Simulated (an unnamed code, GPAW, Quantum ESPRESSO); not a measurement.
## Angle-resolved view of the (100) face of CsCl-type BaZn (slab Ba3Zn2)

Aim: the bands that angle-resolved photoemission would see on the (100) face of CsCl-type BaZn (slab Ba3Zn2), and the vacuum level.

Method: DFT, PBEsol, plane-wave PAW, default files, scalar-relativistic, in the first sound run; inputs show where later runs differ, in the unnamed code, Quantum ESPRESSO 7.5 and GPAW 26.7.0.

## 1. Set-up

The cell holds 5 atoms: 3 Ba and 2 Zn. Its edges and angles: a = 4.079 Å, b = 4.079 Å, c = 21.157 Å, α = 90.0°, β = 90.0°, γ = 90.0°. It derives from BaZn. How the cell was made: not stoichiometric; both faces alike. Regions: L1, 1 atom (1 Ba); L2, 1 atom (1 Zn); L3, 1 atom (1 Ba); rest, 2 atoms (1 Zn and 1 Ba). Vacuum lies along c.

## 2. Relaxing the atoms

The cut or typed positions aren't at rest, and spectra shift with geometry, so the relaxation comes first. 1 atoms are held to stand for the bulk.

input.yaml reads:

```yaml
crystal:
  lattice:
    - [4.07851334, 0.0, 0.0]
    - [0.0, 4.07851334, 0.0]
    - [0.0, 0.0, 21.15702668]
  atoms:
    - { symbol: Ba, position: [1.0, 1.0, 0.692773465] }
    - { symbol: Zn, position: [0.5, 0.5, 0.596386732] }
    - { symbol: Ba, position: [1.0, 1.0, 0.5] }
    - { symbol: Zn, position: [0.5, 0.5, 0.403613268] }
    - { symbol: Ba, position: [1.0, 1.0, 0.307226535] }
kpoints:
  mp_grid: { grid: [8, 8, 1] }
scf:
  occupations: { method: fermi_dirac, width: 0.05 }
  n_extra_bands: 8
hamiltonian:
  xc: pbesol
  pseudopotentials: { kind: paw }
output:
  forces: true
  write_potential: true
  volumetric_format: []
relax:
  f_tol: 0.03
  max_steps: 45
  constraints: [{ sites: [2] }]
```

Run with:

```bash
$ dft run input.yaml --threads 4 --pin off --max-ram 12288MiB --backend cpu --events-out ev --progress --plain --runs-dir out
```

Numbers of over 12 decimals in the logs are rounded to 6 here.

What it wrote:

```text
scf.n_extra_bands = 8 over 27 filled bands (N_el = 54.0): the run solves 35 bands
Engine: dft, aarch64-unknown-linux-gnu
Pseudopotentials: kind: paw
Pseudopotential: Ba, paw, valence charge 10, recommended cutoff 420 eV (normal), Ba.paw
Pseudopotential: Zn, paw, valence charge 12, recommended cutoff 420 eV (normal), Zn.paw
Functional definition: PBEsol
  exchange = pbesol_x
  correlation = pbesol_c
Crystal: 5 atoms, lattice volume = 351.932 Å³
Basis set: ecut = 420 eV, 6919 PW (Γ), exchange–correlation on 60×60×288 points (8 copies of the dense FFT grid, shifted against one another)
Bands: 35, of which v1, the nominal top of the filled ones, is band 27 counted from 1 (26 counted from 0)
Symmetry: 16 space group operations
Space group: P4/mmm (ITA 123), of the structure as read, at distance tolerance 7.1e-5 Å
k-points: 15 of 64
Non-local potential: Ba, projectors of the file, l = 0: 3, l = 1: 2, l = 2: 2, l = 3: 2
Non-local potential: Zn, projectors of the file, l = 0: 2, l = 1: 2, l = 2: 3, l = 3: 1
PAW form: soft (Blöchl's): semilocal exchange-correlation on the pseudo side does not see the compensation charge
PAW frozen core: Ba, regenerated for the run's functional, and the local potential with it (the file was generated under x = pbe(κ = 0.804, μ = 0.219515), c = pbe(β = 0.066725))
PAW frozen core: Zn, regenerated for the run's functional, and the local potential with it (the file was generated under x = pbe(κ = 0.804, μ = 0.219515), c = pbe(β = 0.066725))
PAW one-centre angular grid: Ba, 194 points (default); XC on 64 Gauss nodes
PAW one-centre angular grid: Zn, 590 points (default); XC on 64 Gauss nodes
Initial density: superposition of atomic densities (neutral atoms: chi_scale 0, normalization atom), corrected by the library's trained network
Initial wavefunctions: pseudopotential atomic-orbital guess
Functional: x = pbesol(κ = 0.804, μ = 0.123457), c = pbesol(β = 0.046)
SCF iter   1: F=—  HF=-24149.562328 eV  |F-HF|=—  |Δ(HF+E_count)|=         —  Δρ=1.94e-3  dr2=1.89e-2  ethr=1.77e-3  ⟨swp⟩=13.6  Hψ=3587  notcnv=0
preconditioner: auto → LDOS  [metal: Δε(μ)=0.071 eV  Ē_g=9.569 eV  σ=0.050 eV  W_gap=0.34  n_scr=48 (ndim 8)  ℏωp=13.7 eV  f_vac=0.398  D(μ)=5.99/eV (n_scr^D=30)  β→1.0]
SCF iter   2: F=—  HF=-24149.570170 eV  |F-HF|=—  |Δ(HF+E_count)|=   7.84e-3  Δρ=2.81e-3  dr2=1.75e-2  ethr=3.49e-5  ⟨swp⟩=2.2  Hψ=1073  notcnv=0  defer=1
SCF iter   3: F=—  HF=-24149.564693 eV  |F-HF|=—  |Δ(HF+E_count)|=   5.48e-3  Δρ=1.43e-3  dr2=4.90e-3  ethr=3.23e-5  ⟨swp⟩=2.0  Hψ=852  notcnv=0  defer=1
SCF iter   4: F=—  HF=-24149.562612 eV  |F-HF|=—  |Δ(HF+E_count)|=   2.08e-3  Δρ=3.69e-4  dr2=4.87e-4  ethr=9.08e-6  ⟨swp⟩=2.0  Hψ=808  notcnv=0  defer=1
SCF iter   5: F=—  HF=-24149.562464 eV  |F-HF|=—  |Δ(HF+E_count)|=   1.48e-4  Δρ=6.41e-5  dr2=2.75e-5  ethr=9.01e-7  ⟨swp⟩=2.0  Hψ=750  notcnv=0  defer=1
SCF iter   6: F=-24149.562463 eV  HF=-24149.562464 eV  |F-HF|=6.78e-7  |Δ(HF+E_count)|=   6.71e-7  Δρ=1.74e-5  dr2=1.55e-6  ethr=4.17e-8  ⟨swp⟩=11.1  Hψ=4798  notcnv=0
SCF 1 converged in 6 iterations: F = -24149.562463 eV  dr2 = 1.55e-6
  greatest PAW one-centre occupation: 0.983 electrons in one spin orbital (limit 2), on the Zn atom at site 3 (counted from 0), in its partial waves of l = 2
relax step   1: F+E_penalty+E_count = -24149.56246304 eV  Δ(F+E_penalty+E_count) = +0.000e0 eV  max|allowed force component| = 4.046e-1 eV/Å  Δτ_max = 0.0000 Å  (6 SCF iters, dr2 threshold 2.25e-5 eV, accepted)
Initial density: handed on by an earlier stage of this run
Initial wavefunctions: those handed on with the density
iter 1 solved again at ethr=9.29e-4 eV; its pass at ethr=3.10e-3 eV (dr2=5.02e-1 eV) is discarded
SCF iter   1: F=—  HF=-24149.698336 eV  |F-HF|=—  |Δ(HF+E_count)|=         —  Δρ=3.32e-3  dr2=4.94e-1  ethr=9.29e-4  ⟨swp⟩=1.0  Hψ=2409  notcnv=0  defer=1
preconditioner: auto → LDOS  [metal: Δε(μ)=0.042 eV  Ē_g=9.718 eV  σ=0.050 eV  W_gap=0.20  n_scr=48 (ndim 8)  ℏωp=13.7 eV  f_vac=0.422  D(μ)=5.19/eV (n_scr^D=22)  β→1.0]
SCF iter   2: F=—  HF=-24149.659778 eV  |F-HF|=—  |Δ(HF+E_count)|=   3.86e-2  Δρ=1.77e-3  dr2=3.77e-2  ethr=9.15e-4  ⟨swp⟩=3.2  Hψ=811  notcnv=0  defer=1
SCF iter   3: F=—  HF=-24149.660001 eV  |F-HF|=—  |Δ(HF+E_count)|=   2.22e-4  Δρ=1.82e-3  dr2=7.88e-3  ethr=6.98e-5  ⟨swp⟩=2.8  Hψ=997  notcnv=0  defer=1
SCF iter   4: F=—  HF=-24149.656948 eV  |F-HF|=—  |Δ(HF+E_count)|=   3.05e-3  Δρ=4.81e-4  dr2=1.39e-3  ethr=1.46e-5  ⟨swp⟩=2.3  Hψ=883  notcnv=0  defer=2
SCF iter   5: F=—  HF=-24149.656901 eV  |F-HF|=—  |Δ(HF+E_count)|=   4.67e-5  Δρ=1.29e-4  dr2=2.78e-4  ethr=2.57e-6  ⟨swp⟩=2.0  Hψ=744  notcnv=0  defer=2
SCF iter   6: F=—  HF=-24149.656910 eV  |F-HF|=—  |Δ(HF+E_count)|=   9.00e-6  Δρ=3.42e-5  dr2=1.74e-5  ethr=5.15e-7  ⟨swp⟩=2.0  Hψ=722  notcnv=0  defer=2
SCF iter   7: F=-24149.656913 eV  HF=-24149.656912 eV  |F-HF|=6.82e-7  |Δ(HF+E_count)|=   2.03e-6  Δρ=1.11e-5  dr2=7.86e-7  ethr=1.89e-8  ⟨swp⟩=10.9  Hψ=4499  notcnv=0
SCF 2 converged in 7 iterations: F = -24149.656913 eV  dr2 = 7.86e-7
  Residual-converged pass: ⟨swp⟩=1.0  Hψ=585  notcnv=0  max |occ|·‖R‖ = 6.9e-9 eV (tolerance 1.0e-8 eV)  dr2=7.86e-7  dr2_onsite=8.22e-9  max |Δocc| = 3.8e-10
  greatest PAW one-centre occupation: 0.982 electrons in one spin orbital (limit 2), on the Zn atom at site 3 (counted from 0), in its partial waves of l = 2
relax step   2: F+E_penalty+E_count = -24149.65691299 eV  Δ(F+E_penalty+E_count) = -9.445e-2 eV  max|allowed force component| = 1.669e-1 eV/Å  Δτ_max = 0.1754 Å  (7 SCF iters, dr2 threshold 1.02e-5 eV, accepted)
SCF iter   1: F=—  HF=-24149.685086 eV  |F-HF|=—  |Δ(HF+E_count)|=         —  Δρ=1.87e-3  dr2=1.14e-1  ethr=2.98e-3  ⟨swp⟩=5.1  Hψ=1564  notcnv=0
preconditioner: auto → LDOS  [metal: Δε(μ)=0.059 eV  Ē_g=9.717 eV  σ=0.050 eV  W_gap=0.29  n_scr=48 (ndim 8)  ℏωp=13.7 eV  f_vac=0.434  D(μ)=4.61/eV (n_scr^D=10)  β→1.0]
SCF iter   2: F=—  HF=-24149.674699 eV  |F-HF|=—  |Δ(HF+E_count)|=   1.04e-2  Δρ=9.36e-4  dr2=1.17e-2  ethr=2.11e-4  ⟨swp⟩=3.1  Hψ=851  notcnv=0  defer=1
SCF iter   3: F=—  HF=-24149.675290 eV  |F-HF|=—  |Δ(HF+E_count)|=   5.91e-4  Δρ=1.01e-3  dr2=2.35e-3  ethr=2.16e-5  ⟨swp⟩=2.0  Hψ=951  notcnv=0  defer=1
SCF iter   4: F=—  HF=-24149.674379 eV  |F-HF|=—  |Δ(HF+E_count)|=   9.11e-4  Δρ=3.49e-4  dr2=4.57e-4  ethr=4.34e-6  ⟨swp⟩=2.0  Hψ=718  notcnv=0  defer=1
SCF iter   5: F=—  HF=-24149.674425 eV  |F-HF|=—  |Δ(HF+E_count)|=   4.61e-5  Δρ=9.62e-5  dr2=8.37e-5  ethr=8.47e-7  ⟨swp⟩=2.0  Hψ=802  notcnv=0  defer=1
SCF iter   6: F=—  HF=-24149.674423 eV  |F-HF|=—  |Δ(HF+E_count)|=   1.73e-6  Δρ=2.36e-5  dr2=5.09e-6  ethr=1.55e-7  ⟨swp⟩=3.0  Hψ=904  notcnv=0  defer=1
SCF iter   7: F=-24149.674423 eV  HF=-24149.674423 eV  |F-HF|=1.93e-7  |Δ(HF+E_count)|=   4.74e-7  Δρ=4.87e-6  dr2=4.03e-7  ethr=3.22e-9  ⟨swp⟩=10.4  Hψ=4082  notcnv=0
SCF 3 converged in 7 iterations: F = -24149.674423 eV  dr2 = 4.03e-7
relax step   3: F+E_penalty+E_count = -24149.67442327 eV  Δ(F+E_penalty+E_count) = -1.751e-2 eV  max|allowed force component| = 3.107e-2 eV/Å  Δτ_max = 0.0973 Å  (7 SCF iters, dr2 threshold 1.74e-6 eV, accepted)
SCF iter   1: F=—  HF=-24149.676032 eV  |F-HF|=—  |Δ(HF+E_count)|=         —  Δρ=5.17e-4  dr2=1.47e-2  ethr=1.40e-4  ⟨swp⟩=4.6  Hψ=1211  notcnv=0  defer=2
preconditioner: auto → LDOS  [metal: Δε(μ)=0.063 eV  Ē_g=9.679 eV  σ=0.050 eV  W_gap=0.29  n_scr=48 (ndim 8)  ℏωp=13.7 eV  f_vac=0.425  D(μ)=5.65/eV (n_scr^D=30)  β→1.0]
SCF iter   2: F=—  HF=-24149.675133 eV  |F-HF|=—  |Δ(HF+E_count)|=   8.99e-4  Δρ=2.05e-4  dr2=3.23e-4  ethr=2.72e-5  ⟨swp⟩=1.2  Hψ=648  notcnv=0  defer=2
SCF iter   3: F=—  HF=-24149.675190 eV  |F-HF|=—  |Δ(HF+E_count)|=   5.65e-5  Δρ=2.57e-4  dr2=1.70e-4  ethr=5.99e-7  ⟨swp⟩=2.0  Hψ=909  notcnv=0  defer=2
SCF iter   4: F=—  HF=-24149.675129 eV  |F-HF|=—  |Δ(HF+E_count)|=   6.06e-5  Δρ=8.89e-5  dr2=4.09e-5  ethr=3.15e-7  ⟨swp⟩=2.0  Hψ=703  notcnv=0  defer=2
SCF iter   5: F=—  HF=-24149.675249 eV  |F-HF|=—  |Δ(HF+E_count)|=   1.20e-4  Δρ=2.84e-5  dr2=7.00e-6  ethr=7.57e-8  ⟨swp⟩=2.1  Hψ=773  notcnv=0  defer=2
SCF iter   6: F=—  HF=-24149.675248 eV  |F-HF|=—  |Δ(HF+E_count)|=   5.99e-7  Δρ=1.03e-5  dr2=1.00e-6  ethr=1.30e-8  ⟨swp⟩=2.7  Hψ=800  notcnv=0  defer=2
SCF iter   7: F=-24149.675248 eV  HF=-24149.675248 eV  |F-HF|=1.80e-8  |Δ(HF+E_count)|=   7.13e-8  Δρ=2.09e-6  dr2=4.70e-8  ethr=1.85e-10  ⟨swp⟩=7.8  Hψ=3886  notcnv=0
SCF 4 converged in 7 iterations: F = -24149.675248 eV  dr2 = 4.70e-8
relax step   4: F+E_penalty+E_count = -24149.67524795 eV  Δ(F+E_penalty+E_count) = -8.247e-4 eV  max|allowed force component| = 6.343e-3 eV/Å  Δτ_max = 0.0229 Å  (7 SCF iters, accepted)
NSCF: frozen V_eff on 15 k-points
the band table was solved once a step of the walk had ended and its energy, with any forces and stress, was formed, with the checks that follow a solve (2607 applications of the Hamiltonian). They found nothing against the state; the energy, forces and stress were not computed again (output.eigenvalues in the input reference)
WARN: The output density's exchange-correlation potential varies sharply where the density is thin. Do not read a vacuum level from v_tot or v_xc, or from such a field of the output density. On a cell that repeats whose density bears no net charge and no dipole along the vacuum's axis use v_es (v_loc + v_h of the components); under efield.dipole_correction with no amplitude use v_es + v_field, which holds any externa [...]
SCF converged after 7 iterations
Free energy (F): -24149.675248 eV
Harris-Foulkes:  -24149.675248 eV  (|F-HF|=1.80e-8)
Internal energy: -24149.631663 eV  (E = F + TS)
E sigma→0 (E₀):  -24149.653456 eV
Entropy (-TS):   -0.043585 eV (-8.717 meV/atom)
Fermi energy:    2.951972 eV
--- Per-component energies (eV) ---
  E_band       = -411.453942
  E_kinetic    = 764.798399
  E_local      = -21696.359688  (includes V_loc(G=0)·N_el)
  E_nonlocal   = 1398.361460
  E_hartree    = 10260.218653
  E_xc         = -768.878836
  E_vxc        = -507.577181  (∫ρ·V_xc dr)
  E_paw        = -18996.040599  (= ΣΔE_a)
  E_vpaw       = -891.118811  (= ΣTr[D̂ρ^β])
  E_aug_tail   = -0.000733  (compensation charges beyond the density's cutoff)
  E_ewald      = 4886.220672
  E_core_change = 2.049009  (= ΣΔE_core)
  E_smearing   = -0.043585  (= −TS)
  E_closure    = 0.000000  (closes the sum)
  Σ components = -24149.675248   (vs F -24149.675248, Δ=0.00e0)
--- Forces (eV/Å), atoms counted from 1 ---
  atom   1  Ba     0.00000000     0.00000000     0.00032154
  atom   2  Zn     0.00000000     0.00000000     0.00634332
  atom   3  Ba    -0.00000000    -0.00000000     0.00000000
  atom   4  Zn    -0.00000000     0.00000000    -0.00634332
  atom   5  Ba    -0.00000000     0.00000000    -0.00032154
  max |Σ_I F_I| component: 2.17e-19 eV/Å
--- Band table (eV; the first three rows and the last of 15) ---
  k-point 0: bands = [... 23 lower, -1.1403, 1.1832, 2.3979, 3.2711, 3.3915, 3.5211, 3.5433, 3.6546, ... 4 higher]
  k-point 1: bands = [... 23 lower, -1.0325, 1.4332, 2.3733, 3.2239, 3.4668, 3.5905, 3.6735, 3.7444, ... 4 higher]
  k-point 2: bands = [... 23 lower, -0.8110, 2.0595, 2.2744, 2.7249, 3.6738, 3.7460, 3.8994, 3.9688, ... 4 higher]
  k-point 14: bands = [... 23 lower, 0.0244, 1.9662, 1.9662, 1.9769, 2.7884, 2.7884, 3.8036, 4.2362, ... 4 higher]
--- Relaxed structure (4 steps of the walk, 4 accepted, 0 SCFs on fresh bases) ---
  F+E_penalty+E_count = -24149.67524795 eV   max|allowed force component| = 6.343e-3 eV/Å
  atoms:
    - { symbol: Ba, position: [1.0, 1.0, 0.680968] }
    - { symbol: Zn, position: [0.5, 0.5, 0.597294] }
    - { symbol: Ba, position: [1.0, 1.0, 0.500000] }
    - { symbol: Zn, position: [0.5, 0.5, 0.402706] }
    - { symbol: Ba, position: [1.0, 1.0, 0.319032] }
```

Elapsed: 10 s, on 4 threads of Arm Neoverse V2, shared host; peak memory 0.8 GiB; 39 s of CPU time.

Step by step:

```tsv
step	energy less that of the first step (eV)	largest force component (eV/Å)
1	0.0000	0.4046
2	-0.0945	0.1669
3	-0.1120	0.0311
4	-0.1128	0.0063
```

The run keeps the 16 symmetry operations that it works with, so distortions that break them were not tested.

The atoms that moved most (Å):

```tsv
atom	dx	dy	dz	length
Ba5	0.000	0.000	0.250	0.250
Ba1	0.000	0.000	-0.250	0.250
Zn2	0.000	0.000	0.019	0.019
Zn4	0.000	0.000	-0.019	0.019
```

The relaxed structure:

```xyz
5
Lattice="4.0785 0.0000 0.0000 0.0000 4.0785 0.0000 0.0000 0.0000 21.1570" Properties=species:S:1:pos:R:3
Ba    4.0785    4.0785   14.4073
Zn    2.0393    2.0393   12.6370
Ba    4.0785    4.0785   10.5785
Zn    2.0393    2.0393    8.5201
Ba    4.0785    4.0785    6.7498
```

This step gave:

- free energy: -24149.6752 eV
- energy at zero smearing: -24149.6535 eV
- smearing term TS: 0.04358 eV
- Fermi energy: 2.952 eV
- symmetry operations: 16
- work function, upper face: 2.529 eV
- work function, lower face: 2.529 eV

The relaxation ends 23 meV an atom lower, with a largest force component of 0.0063 eV/Å on the free atoms.

## 3. Layer-resolved bands, DOS and potential

The main run: bands along the zone's path, each state's share in the top and middle regions, the DOS and the planar potential.

input.yaml reads:

```yaml
crystal:
  lattice:
    - [4.07851334, 0.0, 0.0]
    - [0.0, 4.07851334, 0.0]
    - [0.0, 0.0, 21.15702668]
  atoms:
    - { symbol: Ba, position: [1.0, 1.0, 0.6809681201] }
    - { symbol: Zn, position: [0.5, 0.5, 0.5972938404] }
    - { symbol: Ba, position: [1.0, 1.0, 0.5] }
    - { symbol: Zn, position: [0.5, 0.5, 0.4027061596] }
    - { symbol: Ba, position: [1.0, 1.0, 0.3190318799] }
kpoints:
  mp_grid: { grid: [10, 10, 1] }
scf:
  occupations: { method: fermi_dirac, width: 0.05 }
  n_extra_bands: 11
hamiltonian:
  xc: pbesol
  pseudopotentials: { kind: paw }
output:
  forces: true
  write_potential: true
  volumetric_format: []
  efg: { contact_densities: true }
  dos:
    projected: true
    de: 0.05
    e_range: [-30, 12]
    method: { smearing: { sigma: 0.15, scheme: gaussian } }
  eigenstates:
    kpoints:
      - [0.5, 0.5, 0.0]
      - [0.475, 0.475, 0.0]
      - [0.45, 0.45, 0.0]
      - [0.425, 0.425, 0.0]
      - [0.4, 0.4, 0.0]
      - [0.375, 0.375, 0.0]
      # [... 40 more points ...]
      - [0.5, 0.42857143, 0.0]
      - [0.5, 0.46428571, 0.0]
    e_range: [-8.0, 4.0]
    unfold:
      supercell_matrix: [[1, 0, 0], [0, 1, 0], [0, 0, 1]]
      layers:
        axis: 3
        edges: [0.129969, 0.42703, 0.42713, 0.57287, 0.57297, 0.87003]
```

What it wrote:

```text
[...]
Ba: output.efg is read without spin–orbit coupling, which moves field gradients at and beside such atoms by some per cent and up to a factor of two; PAW files take it under magnetization.noncollinear and magnetization.spin_orbit
[...]
Crystal: 5 atoms, lattice volume = 351.932 Å³
Basis set: ecut = 420 eV, 6919 PW (Γ), exchange–correlation on 60×60×288 points (8 copies of the dense FFT grid, shifted against one another)
Bands: 38, of which v1, the nominal top of the filled ones, is band 27 counted from 1 (26 counted from 0)
Symmetry: 16 space group operations
[...]
k-points: 21 of 100
[...]
SCF iter   1: F=—  HF=-24149.687168 eV  |F-HF|=—  |Δ(HF+E_count)|=         —  Δρ=2.05e-3  dr2=1.39e-2  ethr=1.77e-3  ⟨swp⟩=13.3  Hψ=5622  notcnv=0  defer=5
[...]
SCF iter   7: F=-24149.689629 eV  HF=-24149.689629 eV  |F-HF|=6.91e-8  |Δ(HF+E_count)|=   1.56e-7  Δρ=2.01e-6  dr2=7.06e-8  ethr=1.85e-10  ⟨swp⟩=17.8  Hψ=6519  notcnv=0
SCF 1 converged in 7 iterations: F = -24149.689629 eV  dr2 = 7.06e-8
[...]
NSCF: frozen V_eff on 48 k-points
[...]
SCF converged after 7 iterations
Free energy (F): -24149.689629 eV
[...]
Internal energy: -24149.655454 eV  (E = F + TS)
E sigma→0 (E₀):  -24149.672541 eV
Entropy (-TS):   -0.034175 eV (-6.835 meV/atom)
Fermi energy:    2.981668 eV
[...]
--- Forces (eV/Å), atoms counted from 1 ---
  atom   1  Ba    -0.00000000     0.00000000     0.01099860
  atom   2  Zn     0.00000000     0.00000000    -0.00697090
  atom   3  Ba     0.00000000    -0.00000000     0.00000000
  atom   4  Zn     0.00000000     0.00000000     0.00697090
  atom   5  Ba     0.00000000     0.00000000    -0.01099860
  max |Σ_I F_I| component: 1.73e-18 eV/Å
--- PAW observables at the nuclei: V_zz in 10²¹ V/m², potentials from the cell's mean, atoms counted from 1 ---
  atom   1  Ba V_zz =    +5.575145   η = 0.0000   by run symmetry: allowed
            electrostatic potential = -9615.569978 V   contact ρ = 2062678.292134 e/Å³
  atom   2  Zn V_zz =    +0.829315   η = 0.0000   by run symmetry: allowed
            electrostatic potential = -3937.290132 V   contact ρ = 166299.886029 e/Å³
  atom   3  Ba V_zz =    +4.758893   η = 0.0000   by run symmetry: allowed
            electrostatic potential = -9616.087908 V   contact ρ = 2062668.335328 e/Å³
  atom   4  Zn V_zz =    +0.829315   η = 0.0000   by run symmetry: allowed
            electrostatic potential = -3937.290132 V   contact ρ = 166299.886029 e/Å³
  atom   5  Ba V_zz =    +5.575145   η = 0.0000   by run symmetry: allowed
            electrostatic potential = -9615.569978 V   contact ρ = 2062678.292134 e/Å³
--- Band table (eV; the first three rows and the last of 21) ---
  k-point 0: bands = [... 23 lower, -1.1423, 1.1817, 2.3988, 3.2759, 3.3898, 3.5199, 3.5472, 3.6528, ... 7 higher]
  k-point 1: bands = [... 23 lower, -1.0710, 1.3443, 2.3852, 3.2588, 3.4392, 3.5679, 3.6283, 3.7106, ... 7 higher]
  k-point 2: bands = [... 23 lower, -0.9028, 1.7811, 2.3178, 2.9821, 3.5823, 3.6826, 3.8472, 3.8507, ... 7 higher]
  k-point 20: bands = [... 23 lower, 0.0220, 1.9650, 1.9650, 1.9746, 2.7877, 2.7877, 3.8032, 4.2358, ... 7 higher]
```

Elapsed: 12 s, on 4 threads; peak memory 0.97 GiB.

In the SCF lines HF is the Harris–Foulkes energy and dr2 the Hartree energy of the density residual, in eV; the loop may stop once dr2 is under the threshold and the program's other checks hold. Hψ counts applications of the Hamiltonian.

This step gave:

```
free energy                                    : -24149.6896 eV
energy at zero smearing                        : -24149.6725 eV
smearing term TS                               : 0.03417 eV
Fermi energy                                   : 2.982 eV
zero of energy                                 : Fermi level
share of occupied states in no projected shell : 0.0609 of the occupied states in the window
DOS at the Fermi level                         : 4.142 states/eV/cell
work function, upper face                      : 2.498 eV
work function, lower face                      : 2.498 eV
```

A(k,E), total over k along the path and E. Zero: Fermi level.

Values in eV⁻¹, 12 rows by 16 columns, each cell a mean:
```
4.8 4.3 4.6 3.5 3.2 3.8 3.6 3.5 3.5 5.0 4.1 3.5 3.5 4.3 4.2 4.9
1.4 2.7 1.2 2.6 3.9 2.7 3.1 3.0 2.9 3.3 4.9 5.1 5.0 4.0 2.8 1.4
1.0 0.4 2.3 3.8 4.9 5.2 5.6 5.4 4.3 2.8 3.1 3.8 3.2 0.8 0.3 1.0
2.4 3.5 4.5 3.4 1.5 1.3 1.4 1.3 1.8 2.2 1.3 1.1 1.6 4.1 3.7 2.4
3.3 1.9 0.2 0.1 1.0 0.9 0.3 0.6 1.3 1.2 1.3 1.2 1.2 0.7 1.8 3.3
0.1 0.1 0.1 0.1 0.1 0.3 0.9 0.6 0.1 0.1 0.1 0.2 0.1 0.1 0.1 0.1
1.2 1.2 0.9 0.2 0.1 0.1 0.1 0.1 0.1 0.1 0.3 0.8 0.8 1.3 1.2 1.2
1.0 1.1 1.4 2.0 1.5 1.1 1.0 1.1 1.2 2.0 2.0 1.3 1.4 1.0 1.0 1.0
0.1 0.1 0.1 0.1 0.8 1.1 1.1 1.2 1.1 0.2 0.1 0.1 0.1 0.1 0.1 0.1
0.1 0.1 0.1 0.1 0.1 0.2 0.2 0.2 0.1 0.1 0.1 0.1 0.1 0.1 0.1 0.1
8.1 7.9 7.6 7.3 7.3 7.1 6.9 7.0 7.2 7.3 7.5 7.5 7.6 7.8 8.0 8.1
3.4 3.4 3.6 3.8 4.0 4.0 4.0 4.0 4.1 4.1 4.0 4.0 3.9 3.7 3.5 3.4
```
Columns: k along the path (Å⁻¹) from 0 to 2.63; rows upwards: E (eV) from -7.7 to 2.65.

A(k,E), top over k along the path and E. Zero: Fermi level.

Ten even steps from '0' (0.0 eV⁻¹) to '9' (7.2 eV⁻¹), each cell a mean:
```
443321111112221111111121111234
011123311111001123332212223210
000100132111111111122222432000
111110011100000122221121000111
000001212344444321113321000000
000112220001111100000001210000
111122111000000000000001122111
222100000000000011111100011222
000000000000000000000000000000
000000000000000000000000000000
000000000000000000000000000000
000000000000000000000000000000
001110000000000000000001111100
000001110000000001111000000000
000000000000100000000000000000
000000000000000000000000000000
000000000000000000000000000000
000000000000000000000000000000
000000000000000000000000000000
554443333333333333333333444455
888889999999999999999999988888
000000000000000000000000000000
```
Columns: k along the path (Å⁻¹) from 0 to 2.63; rows upwards: E (eV) from -7.7 to 2.65.

(Part 1 of 8 ends here.)

[Logs are printed without paths, hosts, clocks, repeated set-up lines and the standing remarks that a program may print on its own settings, such as how far it seeks lower states.]

[Hosts, paths, dates, database ids (printed as entryN), source tags and the programs' standing remarks are cut or masked in the printed files.]

[Maps of the electrostatic potential energy from the unnamed code leave out the sawtooth potential of an applied field or a dipole correction, so their vacuum need not be flat; work functions include it.]
